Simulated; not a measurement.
# CsPbCl3, mode at q = (-0.5, -0.5, -0.5) of 47.9i cm⁻¹, pattern of space group no. 140: energy from the parent against largest atomic shift, fitted and tested on a withheld row

System: CsPbCl3, mode at q = (-0.5, -0.5, -0.5) of 47.9i cm⁻¹, pattern of space group no. 140, 2 Cs, 2 Pb and 6 Cl in the cell. Cell as run: a = 7.946, b = 7.946, c = 7.946 Å, angles 90.0, 60.0, 60.0°, 10 atoms. From the study “CsPbCl3 (Pm-3m): a soft mode frozen in”.

Method: DFT PBEsol, scalar-relativistic, plane waves, PAW; PAW set soft_1. Settings shared by all rows: cutoff 420 eV. Of the 4 patterns followed to their end from this parent, this one reaches the lowest energy. Another end point lies within 1 meV/atom; how such a difference moves with mesh and cutoff was not tested. Each path keeps the symmetry of its pattern, so a lower phase may lie along a pattern not tried. Spin-orbit coupling is left out, which can matter for the heavy elements here.

The table, with one value held back:

```
largest atomic shift (Å)  energy from the parent (meV/atom)
                       0                               0.00
                    0.04                              -0.10
                    0.08                                  ?
                    0.14                              -1.14
                    0.22                              -2.68
                    0.32                              -5.17
                    0.45                              -8.44
                     0.6                             -10.29
```

Q: Fit the rows given and predict the energy from the parent at largest atomic shift = 0.08 Å.

**Law.** Measured from the parent, where it is zero, the energy is expanded in even powers of the amplitude, as for a mode whose two signs are alike. In symbols, E = c2 u² + c4 u⁴ + c6 u⁶, with energy from the parent in meV/atom.

**Fit.** Least squares on 6 rows gives c2 = -59.8922, c4 = 93.7695 and c6 = -18.8903.

```
largest atomic shift (Å)  computed      fit  computed − fit
                    0.04     -0.10   -0.096          -0.004
                    0.14     -1.14   -1.138          -0.002
                    0.22     -2.68   -2.681           0.001
                    0.32     -5.17   -5.170           0.000
                    0.45     -8.44   -8.440           0.000
                     0.6    -10.29  -10.290           0.000
```

The quadratic term is negative, so the parent is unstable along this mode; the fit's minimum lies at u = 0.598 Å, 10.3 meV/atom down.

**Prediction.** At largest atomic shift = 0.08 Å the law predicts -0.379 meV/atom. The computed value is -0.38 meV/atom, within one unit of its last digit of the prediction. The row lies between fitted rows, so this is an interpolation. The miss is of the size of the rounding of the printed values.

Wall times in the study that this comes from, which may hold more runs than are used here (PBEsol, CsPbCl3, cutoff 420 eV), all on 4 threads of Arm Neoverse V1, shared host:

| run | atoms | k-mesh | q-mesh | runs | wall time |
| --- | --- | --- | --- | --- | --- |
| SCF | 5 | 4×4×4 | – | 1 | 1.3 s |
| cell relaxation | 5 | 6×6×6 | – | 2 | 4.8 to 8.2 s each |
| DFPT phonons and Raman tensors | 5 | 6×6×6 | – | 1 | 5.2 min |
| cell relaxation | 5 | 8×8×8 | – | 1 | 7.1 s |
| DFPT phonons and Raman tensors | 5 | 8×8×8 | – | 1 | 6.5 min |
| DFPT phonons | 5 | 8×8×8 | 2×2×2 | 3 | 6.3 to 8.5 min each |
| SCF | 5 | 8×8×8 | – | 2 | 3.2 to 3.3 s each |
| SCF | 10 | 6×6×6 | – | 8 | 6.9 to 14 s each |

[Logs are printed without paths, hosts, clocks, repeated set-up lines and the standing remarks that a program may print on its own settings, such as how far it seeks lower states.]

[Hosts, paths, dates, database ids (printed as entryN), source tags and the programs' standing remarks are cut or masked in the printed files.]
